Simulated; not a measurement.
# The substitutional impurity Zn_Ga in GaN (F-43m) at charge −1

How does the lattice of GaN (F-43m) respond to Zn_Ga at charge −1, and which states lie at the filling edge? The model is a cell of 54 host atoms with 1 Ga taken out and 1 Zn put in.

Program: an electronic-structure code. Level of theory: plane-wave PAW DFT, r2SCAN; relaxation and single points of a defect supercell at fixed charge in a uniform background. Results are calculated unless marked as measured.

**1. The starting structure**

The cell holds 54 atoms: 26 Ga, 27 N and 1 Zn. Its edges and angles: a = 9.542 Å, b = 9.542 Å, c = 9.542 Å, α = 60.0°, β = 60.0°, γ = 60.0°. It derives from GaN (space group F-43m). Nearest the centre at fractional (0.333, 0.667, 0.667): Zn35 at 0.00 Å, N30 at 1.95 Å, N18 at 1.95 Å, N34 at 1.95 Å, N36 at 1.95 Å, Ga33 at 3.18 Å, Ga51 at 3.18 Å, Ga29 at 3.18 Å. The cell carries charge −1.

Coordinates:

```xyz
54
Lattice="0.0000 6.7473 6.7473 6.7473 0.0000 6.7473 6.7473 6.7473 0.0000" Properties=species:S:1:pos:R:3 pbc="T T T"
Ga    0.0000    0.0000    0.0000
N     1.1245    1.1245    1.1245
Ga    2.2491    2.2491    0.0000
N     3.3736    3.3736    1.1245
Ga    4.4982    4.4982    0.0000
N     5.6227    5.6227    1.1245
Ga    2.2491    0.0000    2.2491
N     3.3736    1.1245    3.3736
Ga    4.4982    2.2491    2.2491
N     5.6227    3.3736    3.3736
Ga    6.7473    4.4982    2.2491
N     7.8718    5.6227    3.3736
Ga    4.4982    0.0000    4.4982
N     5.6227    1.1245    5.6227
Ga    6.7473    2.2491    4.4982
N     7.8718    3.3736    5.6227
Ga    8.9964    4.4982    4.4982
N    10.1209    5.6227    5.6227
Ga    0.0000    2.2491    2.2491
N     1.1245    3.3736    3.3736
Ga    2.2491    4.4982    2.2491
N     3.3736    5.6227    3.3736
Ga    4.4982    6.7473    2.2491
N     5.6227    7.8718    3.3736
Ga    2.2491    2.2491    4.4982
N     3.3736    3.3736    5.6227
Ga    4.4982    4.4982    4.4982
N     5.6227    5.6227    5.6227
Ga    6.7473    6.7473    4.4982
N     7.8718    7.8718    5.6227
Ga    4.4982    2.2491    6.7473
N     5.6227    3.3736    7.8718
Ga    6.7473    4.4982    6.7473
N     7.8718    5.6227    7.8718
Zn    8.9964    6.7473    6.7473
N    10.1209    7.8718    7.8718
Ga    0.0000    4.4982    4.4982
N     1.1245    5.6227    5.6227
Ga    2.2491    6.7473    4.4982
N     3.3736    7.8718    5.6227
Ga    4.4982    8.9964    4.4982
N     5.6227   10.1209    5.6227
Ga    2.2491    4.4982    6.7473
N     3.3736    5.6227    7.8718
Ga    4.4982    6.7473    6.7473
N     5.6227    7.8718    7.8718
Ga    6.7473    8.9964    6.7473
N     7.8718   10.1209    7.8718
Ga    4.4982    4.4982    8.9964
N     5.6227    5.6227   10.1209
Ga    6.7473    6.7473    8.9964
N     7.8718    7.8718   10.1209
Ga    8.9964    8.9964    8.9964
N    10.1209   10.1209   10.1209
```

Screening for the image-charge correction: ε∞ = 6.00, ε0 = 10.56, computed on the host (DFPT, PBEsol, on the r2SCAN cell), and a cell off the functional's own equilibrium shifts the ionic part.

The cell's shortest repeat is 9.5 Å.

**2. Relaxing the atoms, r2SCAN**

Each atom starts 0.05 Å or so off its site in a random direction: a symmetric start keeps its symmetry, and would miss off-centre moves and Jahn–Teller distortions. Forces are taken on a 2×2×2 shifted mesh. The cell holds 1 electron more than the neutral one, with a uniform background that keeps it neutral on the whole.

Contents of qm1.relax/input.yaml:

```yaml
crystal:
  lattice:
    - [0.0, 6.74729083, 6.74729083]
    - [6.74729083, 0.0, 6.74729083]
    - [6.74729083, 6.74729083, 0.0]
  atoms:
    - { symbol: Ga, position: [0.0, 0.0, 0.0] }
    - { symbol: "N", position: [0.08333333, 0.08333333, 0.08333333] }
    - { symbol: Ga, position: [0.0, 0.0, 0.33333333] }
    - { symbol: "N", position: [0.08333333, 0.08333333, 0.41666667] }
    - { symbol: Ga, position: [0.0, 0.0, 0.66666667] }
    - { symbol: "N", position: [0.08333333, 0.08333333, 0.75] }
    - { symbol: Ga, position: [0.0, 0.33333333, 0.0] }
    - { symbol: "N", position: [0.08333333, 0.41666667, 0.08333333] }
    - { symbol: Ga, position: [0.0, 0.33333333, 0.33333333] }
    - { symbol: "N", position: [0.08333333, 0.41666667, 0.41666667] }
    - { symbol: Ga, position: [0.0, 0.33333333, 0.66666667] }
    - { symbol: "N", position: [0.08333333, 0.41666667, 0.75] }
    - { symbol: Ga, position: [0.0, 0.66666667, 0.0] }
    - { symbol: "N", position: [0.08333333, 0.75, 0.08333333] }
    - { symbol: Ga, position: [0.0, 0.66666667, 0.33333333] }
    - { symbol: "N", position: [0.08333333, 0.75, 0.41666667] }
    - { symbol: Ga, position: [0.0, 0.66666667, 0.66666667] }
    - { symbol: "N", position: [0.08333333, 0.75, 0.75] }
    - { symbol: Ga, position: [0.33333333, 0.0, 0.0] }
    - { symbol: "N", position: [0.41666667, 0.08333333, 0.08333333] }
    - { symbol: Ga, position: [0.33333333, 0.0, 0.33333333] }
    - { symbol: "N", position: [0.41666667, 0.08333333, 0.41666667] }
    - { symbol: Ga, position: [0.33333333, 0.0, 0.66666667] }
    - { symbol: "N", position: [0.41666667, 0.08333333, 0.75] }
    - { symbol: Ga, position: [0.33333333, 0.33333333, 0.0] }
    - { symbol: "N", position: [0.41666667, 0.41666667, 0.08333333] }
    - { symbol: Ga, position: [0.33333333, 0.33333333, 0.33333333] }
    - { symbol: "N", position: [0.41666667, 0.41666667, 0.41666667] }
    - { symbol: Ga, position: [0.33333333, 0.33333333, 0.66666667] }
    - { symbol: "N", position: [0.41666667, 0.41666667, 0.75] }
    - { symbol: Ga, position: [0.33333333, 0.66666667, 0.0] }
    - { symbol: "N", position: [0.41666667, 0.75, 0.08333333] }
    - { symbol: Ga, position: [0.33333333, 0.66666667, 0.33333333] }
    - { symbol: "N", position: [0.41666667, 0.75, 0.41666667] }
    - { symbol: Zn, position: [0.33333333, 0.66666667, 0.66666667] }
    - { symbol: "N", position: [0.41666667, 0.75, 0.75] }
    - { symbol: Ga, position: [0.66666667, 0.0, 0.0] }
    - { symbol: "N", position: [0.75, 0.08333333, 0.08333333] }
    - { symbol: Ga, position: [0.66666667, 0.0, 0.33333333] }
    - { symbol: "N", position: [0.75, 0.08333333, 0.41666667] }
    - { symbol: Ga, position: [0.66666667, 0.0, 0.66666667] }
    - { symbol: "N", position: [0.75, 0.08333333, 0.75] }
    - { symbol: Ga, position: [0.66666667, 0.33333333, 0.0] }
    - { symbol: "N", position: [0.75, 0.41666667, 0.08333333] }
    - { symbol: Ga, position: [0.66666667, 0.33333333, 0.33333333] }
    - { symbol: "N", position: [0.75, 0.41666667, 0.41666667] }
    - { symbol: Ga, position: [0.66666667, 0.33333333, 0.66666667] }
    - { symbol: "N", position: [0.75, 0.41666667, 0.75] }
    - { symbol: Ga, position: [0.66666667, 0.66666667, 0.0] }
    - { symbol: "N", position: [0.75, 0.75, 0.08333333] }
    - { symbol: Ga, position: [0.66666667, 0.66666667, 0.33333333] }
    - { symbol: "N", position: [0.75, 0.75, 0.41666667] }
    - { symbol: Ga, position: [0.66666667, 0.66666667, 0.66666667] }
    - { symbol: "N", position: [0.75, 0.75, 0.75] }
  host:
    repeats: [3, 3, 3]
    atoms:
      - { symbol: Ga, position: [0.0, 0.0, 0.0] }
      - { symbol: "N", position: [0.25, 0.25, 0.25] }
total_charge: -1
basis:
  ecutwfc: 500
  xc_grid: 2
hamiltonian:
  xc: r2scan
  pseudopotentials: { kind: paw, paw: { folder: soft_1 } }
kpoints:
  mp_grid: { grid: [2, 2, 2], shift: [0.5, 0.5, 0.5] }
scf:
  occupations: { method: fixed }
  max_iter: 80
output:
  forces: true
  charged_corrections:
    epsilon: 6.0
    static_epsilon: 10.56
    defect_position: [0.333333, 0.666667, 0.666667]
relax:
  f_tol: 0.02
  max_steps: 80
  random_displacement: { amplitude: 0.05, seed: 4348 }
checkpoint:
  write: "../qm1.relax.run"
  compress: false
  write_wavefunctions: true
  write_every: 100000
```

Command:

```
$ dft run input.yaml --threads 4 --pin off --max-ram 15073MiB --backend cpu --events-out ev --progress --plain --runs-dir out
```

Numbers of over 12 decimals in the logs are rounded to 6 here.

Output:

```text
[... repeated set-up lines and file paths are left out, and long positions are rounded to six places ...]
Engine: dft, aarch64-unknown-linux-gnu
Pseudopotentials: kind: paw
Pseudopotential: Ga, paw, valence charge 13, recommended cutoff 500 eV (meta_gga), soft_1/Ga.paw
Pseudopotential: N, paw, valence charge 5, recommended cutoff 500 eV (meta_gga), soft_1/N.paw
Pseudopotential: Zn, paw, valence charge 12, recommended cutoff 500 eV (meta_gga), soft_1/Zn.paw
Functional definition: r2SCAN
  parameter k0 = 0.174
  parameter k1 = 0.065
  parameter a1 = 4.9479
  exchange = r2scan_x(k0 = k0, k1 = k1, a1 = a1)
  correlation = r2scan_c
Crystal: 54 atoms, lattice volume = 614.353 Å³
Basis set: ecut = 500 eV, 15593 PW (Γ), exchange–correlation on 144×144×144 points (8 copies of the dense FFT grid, shifted against one another)
Bands: 297, of which v1, the nominal top of the filled ones, is band 243 counted from 1 (242 counted from 0)
Symmetry: 1 space group operations
k-points: 4 of 8 (time reversal used)
Non-local potential: Ga, projectors of the file, l = 0: 2, l = 1: 2, l = 2: 3, l = 3: 1
Non-local potential: N, projectors of the file, l = 0: 2, l = 1: 2, l = 2: 1
Non-local potential: Zn, projectors of the file, l = 0: 2, l = 1: 2, l = 2: 3, l = 3: 1
PAW form: soft (Blöchl's): semilocal exchange-correlation on the pseudo side does not see the compensation charge
PAW frozen core: Ga, regenerated for the run's functional (the file was generated under x = pbe(κ = 0.804, μ = 0.219515), c = pbe(β = 0.066725))
PAW frozen core: N, regenerated for the run's functional (the file was generated under x = pbe(κ = 0.804, μ = 0.219515), c = pbe(β = 0.066725))
PAW frozen core: Zn, regenerated for the run's functional (the file was generated under x = pbe(κ = 0.804, μ = 0.219515), c = pbe(β = 0.066725))
PAW one-centre angular grid: Ga, 590 points (default); XC on 160 Gauss nodes
PAW one-centre angular grid: N, 302 points (default); XC on 160 Gauss nodes
PAW one-centre angular grid: Zn, 590 points (default); XC on 160 Gauss nodes
Initial density: superposition of atomic densities (chi_scale 0.1, normalization cell, long waves kept (reshape's long-wave potential 0.06 eV rms))
Initial wavefunctions: pseudopotential atomic-orbital guess
Functional: x = r2scan, c = r2scan; τ floored in thin density (d = 2e-4 eV/Å³)
SCF iter   1: F=—  HF=-112295.077302 eV  |F-HF|=—  |Δ(HF+E_count)|=         —  Δρ=1.10e-1  dr2=6.41e1  dr2_τ=7.82e0  ethr=3.10e-3  ⟨swp⟩=4.0  Hψ=3201  notcnv=0  defer=200
preconditioner: auto → Resta (q_TF=auto, 2.624 Å⁻¹)  ε∞=4.6  [insulator: Δε(μ)=3.049 eV  Ē_g=17.518 eV  n_scr=168 (ndim 8)  ℏωp=33.0 eV  f_vac=0.000  ε∞_Penn≈4.6]
SCF iter   2: F=—  HF=-112282.670031 eV  |F-HF|=—  |Δ(HF+E_count)|=    1.24e1  Δρ=4.94e-2  dr2=8.59e0  dr2_τ=9.84e-1  ethr=3.10e-3  ⟨swp⟩=3.0  Hψ=2296  notcnv=0  defer=204
SCF iter   3: F=—  HF=-112284.005017 eV  |F-HF|=—  |Δ(HF+E_count)|=    1.33e0  Δρ=1.81e-2  dr2=1.48e0  dr2_τ=9.31e-2  ethr=1.77e-3  ⟨swp⟩=2.2  Hψ=1282  notcnv=0  defer=202
SCF iter   4: F=—  HF=-112284.042590 eV  |F-HF|=—  |Δ(HF+E_count)|=   3.76e-2  Δρ=7.49e-3  dr2=1.91e-1  dr2_τ=3.39e-3  ethr=3.05e-4  ⟨swp⟩=2.0  Hψ=1534  notcnv=0  defer=203
SCF iter   5: F=—  HF=-112283.977295 eV  |F-HF|=—  |Δ(HF+E_count)|=   6.53e-2  Δρ=2.58e-3  dr2=2.45e-2  dr2_τ=1.04e-3  ethr=3.94e-5  ⟨swp⟩=3.0  Hψ=2289  notcnv=0  defer=208
SCF iter   6: F=—  HF=-112283.991720 eV  |F-HF|=—  |Δ(HF+E_count)|=   1.44e-2  Δρ=1.03e-3  dr2=4.63e-3  dr2_τ=2.45e-4  ethr=5.04e-6  ⟨swp⟩=2.0  Hψ=1885  notcnv=0  defer=208
SCF iter   7: F=—  HF=-112283.990136 eV  |F-HF|=—  |Δ(HF+E_count)|=   1.58e-3  Δρ=2.33e-4  dr2=3.68e-4  dr2_τ=8.39e-6  ethr=9.53e-7  ⟨swp⟩=2.0  Hψ=1961  notcnv=0  defer=208
SCF iter   8: F=—  HF=-112283.990238 eV  |F-HF|=—  |Δ(HF+E_count)|=   1.02e-4  Δρ=8.29e-5  dr2=3.18e-5  dr2_τ=2.24e-6  ethr=7.58e-8  ⟨swp⟩=2.0  Hψ=1957  notcnv=0  defer=208
SCF iter   9: F=—  HF=-112283.990250 eV  |F-HF|=—  |Δ(HF+E_count)|=   1.22e-5  Δρ=4.15e-5  dr2=1.05e-5  dr2_τ=1.34e-6  ethr=2.06e-9  ⟨swp⟩=4.2  Hψ=4029  notcnv=0
SCF iter  10: F=-112283.990248 eV  HF=-112283.990249 eV  |F-HF|=1.49e-6  |Δ(HF+E_count)|=   7.45e-7  Δρ=2.02e-5  dr2=2.41e-6  dr2_τ=3.96e-7  ethr=2.06e-9  ⟨swp⟩=4.0  Hψ=3397  notcnv=0
SCF 1 converged in 10 iterations: F = -112283.990248 eV  dr2 = 2.41e-6
  greatest PAW one-centre occupation: 0.994 electrons in one spin orbital (limit 2), on the Ga atom at site 12 (counted from 0), in its partial waves of l = 2
relax step   1: F+E_penalty+E_count = -112283.99024764 eV  Δ(F+E_penalty+E_count) = +0.000e0 eV  max|allowed force component| = 2.087e0 eV/Å  Δτ_max = 0.0000 Å  (10 SCF iters, dr2 threshold 1.00e-5 eV, accepted)
[... the SCF cycles and remarks between the steps are left out from here to the last step ...]
relax step   2: F+E_penalty+E_count = -112285.12580253 eV  Δ(F+E_penalty+E_count) = -1.136e0 eV  max|allowed force component| = 1.110e0 eV/Å  Δτ_max = 0.0651 Å  (7 SCF iters, dr2 threshold 1.00e-4 eV, accepted)
relax step   3: F+E_penalty+E_count = -112285.49496017 eV  Δ(F+E_penalty+E_count) = -3.692e-1 eV  max|allowed force component| = 1.997e-2 eV/Å  Δτ_max = 0.0436 Å  (5 SCF iters, dr2 threshold 7.70e-5 eV, accepted)
iter 1 solved again at ethr=1.23e-8 eV; its pass at ethr=3.10e-3 eV (dr2=5.99e-5 eV) is discarded
SCF iter   1: F=—  HF=-112285.494972 eV  |F-HF|=—  |Δ(HF+E_count)|=         —  Δρ=9.43e-5  dr2=5.99e-5  dr2_τ=2.26e-6  ethr=1.23e-8  ⟨swp⟩=1.0  Hψ=3005  notcnv=0  defer=202
SCF iter   2: F=—  HF=-112285.494972 eV  |F-HF|=—  |Δ(HF+E_count)|=   4.47e-7  Δρ=5.95e-5  dr2=2.47e-5  dr2_τ=4.19e-7  ethr=1.23e-8  ⟨swp⟩=2.8  Hψ=1914  notcnv=0  defer=202
SCF iter   3: F=—  HF=-112285.494978 eV  |F-HF|=—  |Δ(HF+E_count)|=   5.99e-6  Δρ=2.98e-5  dr2=5.01e-6  dr2_τ=1.69e-7  ethr=5.08e-9  ⟨swp⟩=2.0  Hψ=1861  notcnv=0  defer=202
SCF iter   4: F=—  HF=-112285.494978 eV  |F-HF|=—  |Δ(HF+E_count)|=   6.43e-7  Δρ=8.76e-6  dr2=2.95e-7  dr2_τ=9.01e-9  ethr=1.03e-9  ⟨swp⟩=2.0  Hψ=1963  notcnv=0  defer=205
SCF iter   5: F=-112285.494978 eV  HF=-112285.494978 eV  |F-HF|=8.55e-8  |Δ(HF+E_count)|=   5.40e-8  Δρ=4.84e-6  dr2=8.09e-8  dr2_τ=2.85e-9  ethr=2.06e-11  ⟨swp⟩=4.0  Hψ=4007  notcnv=0
SCF 4 converged in 5 iterations: F = -112285.494978 eV  dr2 = 8.09e-8
relax step   4: F+E_penalty+E_count = -112285.49497754 eV  Δ(F+E_penalty+E_count) = -1.737e-5 eV  max|allowed force component| = 1.994e-2 eV/Å  Δτ_max = 0.0000 Å  (5 SCF iters, accepted)
NSCF: frozen V_eff on 4 k-points
the band table was solved once a step of the walk had ended and its energy, with any forces and stress, was formed, with the checks that follow a solve (4831 applications of the Hamiltonian). They found nothing against the state; [...]
iter 1 solved again at ethr=1.67e-11 eV; its pass at ethr=3.10e-3 eV (dr2=8.11e-8 eV) is discarded
SCF iter   1: F=—  HF=-112285.494978 eV  |F-HF|=—  |Δ(HF+E_count)|=         —  Δρ=4.84e-6  dr2=8.09e-8  dr2_τ=2.85e-9  ethr=1.67e-11  ⟨swp⟩=1.0  Hψ=3304  notcnv=0
SCF iter   2: F=-112285.494978 eV  HF=-112285.494978 eV  |F-HF|=5.73e-9  |Δ(HF+E_count)|=   2.30e-8  Δρ=2.06e-6  dr2=1.94e-8  dr2_τ=6.28e-10  ethr=1.67e-11  ⟨swp⟩=4.0  Hψ=3448  notcnv=0
SCF 5 converged in 2 iterations: F = -112285.494978 eV  dr2 = 1.94e-8
NSCF: frozen V_eff on 4 k-points
the band table was solved once a step of the walk had ended and its energy, with any forces and stress, was formed, with the checks that follow a solve (3638 applications of the Hamiltonian). They found nothing against the state; [...]
SCF converged after 2 iterations
Free energy (F): -112285.494978 eV
Harris-Foulkes:  -112285.494978 eV  (|F-HF|=5.73e-9)
Internal energy: -112285.494978 eV  (E = F + TS)
E sigma→0 (E₀):  -112285.494978 eV
Fermi energy:    9.585571 eV
--- Per-component energies (eV) ---
  E_band       = -346.843692
  E_kinetic    = 6544.629170
  E_local      = -38791.045417  (includes V_loc(G=0)·N_el)
  E_nonlocal   = -515.330373
  E_hartree    = 24105.932989
  E_xc         = -3152.011500
  E_vxc        = -3791.072977  (∫ρ·V_xc dr)
  E_paw        = -57723.687214  (= ΣΔE_a)
  E_vpaw       = -12212.845226  (= ΣTr[D̂ρ^β])
  E_aug_tail   = 0.000531  (compensation charges beyond the density's cutoff)
  E_vtau       = 206.960279  (kinetic-family band-sum trace: ∫τ·v_τ [+ j·A + Jᵃ·Aᵃ] dr)
  E_ewald      = -42736.022598
  E_core_change = -17.960565  (= ΣΔE_core)
  E_smearing   = -0.000000  (= −TS)
  E_closure    = -0.000000  (closes the sum)
  E_deformation_potential = -17.977963  (in the stress; not in F)
  Σ components = -112285.494978   (vs F -112285.494978, Δ=0.00e0)
--- Forces (eV/Å), atoms counted from 1 ---
  atom   1  Ga    -0.00126643     0.00209061     0.00062690
  atom   2  N      0.00089799    -0.00077056     0.00216474
  [... 14 atoms left out ...]
  atom  17  Ga     0.00347111    -0.00136605     0.00218186
  atom  18  N      0.01301863    -0.01215061    -0.00907370
  [... 6 atoms left out ...]
  atom  25  Ga    -0.00589841    -0.00039923     0.00251939
  [... 3 atoms left out ...]
  atom  29  Ga    -0.00012100     0.00360191     0.00006254
  atom  30  N     -0.01242523     0.01447433    -0.01329094
  [... 2 atoms left out ...]
  atom  33  Ga     0.00047154     0.00223795     0.00824279
  atom  34  N     -0.01231600    -0.00817543     0.01526716
  atom  35  Zn    -0.00366252    -0.01073361    -0.00950170
  atom  36  N      0.01355194     0.02002722     0.01875912
  [... 10 atoms left out ...]
  atom  47  Ga     0.00212452     0.00196111    -0.00958118
  [... 7 atoms left out ...]
  max |Σ_I F_I| component: 8.67e-3 eV/Å
--- Charged-cell corrections in eV (Makov–Payne, q = -1.000 e, ε = 10.560) ---
  F (periodic)     = -112285.494978  (uncorrected; the corrections below are reported, never added to it)
  E_corr1          = +0.231646  (monopole, q²α_M/2εL)
  F Makov-Payne    = -112285.263332  (F + E_corr1; no measured alignment; for a localised charge, not one spread in a band: unchecked)
  no potential alignment in this run, which stands beside a crystal: run the host's input off dft write-host-input, and read the two finished runs by dft place-levels (neither reads a slab, a wire or a sheet, whose cell leaves a vacuum)
--- Band table (eV) ---
  k-point 0: bands = ["-7.3111", "-6.8383", "-6.6549", "-6.6507", [... 289 left out ...] "18.8017", "18.8816", "19.0326", "20.0819"]
  k-point 1: bands = ["-7.1297", "-6.9625", "-6.8225", "-6.7200", [... 289 left out ...] "18.4434", "18.8506", "19.1720", "19.3389"]
  [... further k-points left out ...]
--- Relaxed structure (4 steps of the walk, 4 accepted, 0 SCFs on fresh bases) ---
  F+E_penalty+E_count = -112285.49497754 eV   max|allowed force component| = 1.994e-2 eV/Å
  atoms:
    - { symbol: Ga, position: [-0.001258, 0.000490, 0.000186] }
    - { symbol: N, position: [0.081667, 0.084191, 0.083992] }
    [... 14 atoms left out ...]
    - { symbol: Ga, position: [-0.001176, 0.668504, 0.668337] }
    - { symbol: N, position: [0.073948, 0.753495, 0.753247] }
    [... 6 atoms left out ...]
    - { symbol: Ga, position: [0.332634, 0.334711, -0.001759] }
    [... 3 atoms left out ...]
    - { symbol: Ga, position: [0.332651, 0.334750, 0.668264] }
    - { symbol: N, position: [0.417619, 0.409873, 0.753201] }
    [... 2 atoms left out ...]
    - { symbol: Ga, position: [0.332591, 0.668547, 0.334438] }
    - { symbol: N, position: [0.417562, 0.753552, 0.409495] }
    - { symbol: Zn, position: [0.331842, 0.667675, 0.667320] }
    - { symbol: N, position: [0.417617, 0.753578, 0.753241] }
    [... 10 atoms left out ...]
    - { symbol: Ga, position: [0.662658, 0.334758, 0.668190] }
    [... 7 atoms left out ...]
```

Wall time 4.9 min (4 threads of Arm Neoverse V1, shared host); peak memory 5.1 GiB.

Step by step:

```
step  energy less that of the first step (eV)  largest force component (eV/Å)
   1                                   0.0000                          2.0875
   2                                  -1.1356                          1.1100
   3                                  -1.5047                          0.0200
   4                                  -1.5047                          0.0199
```

The atoms that moved most (Å, from the sites as typed, ahead of the random displacement, the mean shift of all atoms taken out):

```
atom      dx      dy      dz  length
 N36   0.036   0.035   0.035   0.061
 N34  -0.035  -0.035   0.035   0.061
 N18   0.035  -0.035  -0.035   0.060
 N30  -0.035   0.035  -0.035   0.060
Ga17   0.013   0.010   0.009   0.019
Ga29   0.010   0.013   0.010   0.019
Ga51   0.010  -0.013  -0.010   0.019
Ga25  -0.013  -0.010   0.009   0.019
```

The largest force component ends at 0.0199 eV/Å, within the tolerance of 0.02 eV/Å. The energy fell by 1.50 eV, counted from the randomly displaced start.

Neighbours of Zn35 at the end:

```
atom  distance (Å)
 N36         2.007
 N30         2.009
 N34         2.009
 N18         2.009
Ga53         3.166
Ga23         3.166
Ga31         3.166
Ga51         3.167
Ga47         3.167
Ga21         3.167
Ga25         3.167
 Ga5         3.167
Ga13         3.168
Ga29         3.168
Ga33         3.169
Ga17         3.169
```

(Continued in part 2 of 2.)

[Logs are printed without paths, hosts, clocks, repeated set-up lines and the standing remarks that a program may print on its own settings, such as how far it seeks lower states.]

[Hosts, paths, dates, database ids (printed as entryN), source tags and the programs' standing remarks are cut or masked in the printed files.]

[A defect's name tells the site on which it was built; relaxed atoms can leave that site.]

[For some hosts the program warned that the k-mesh of the response run may be too coarse for force constants and the static dielectric constant; such warnings are not shown here.]
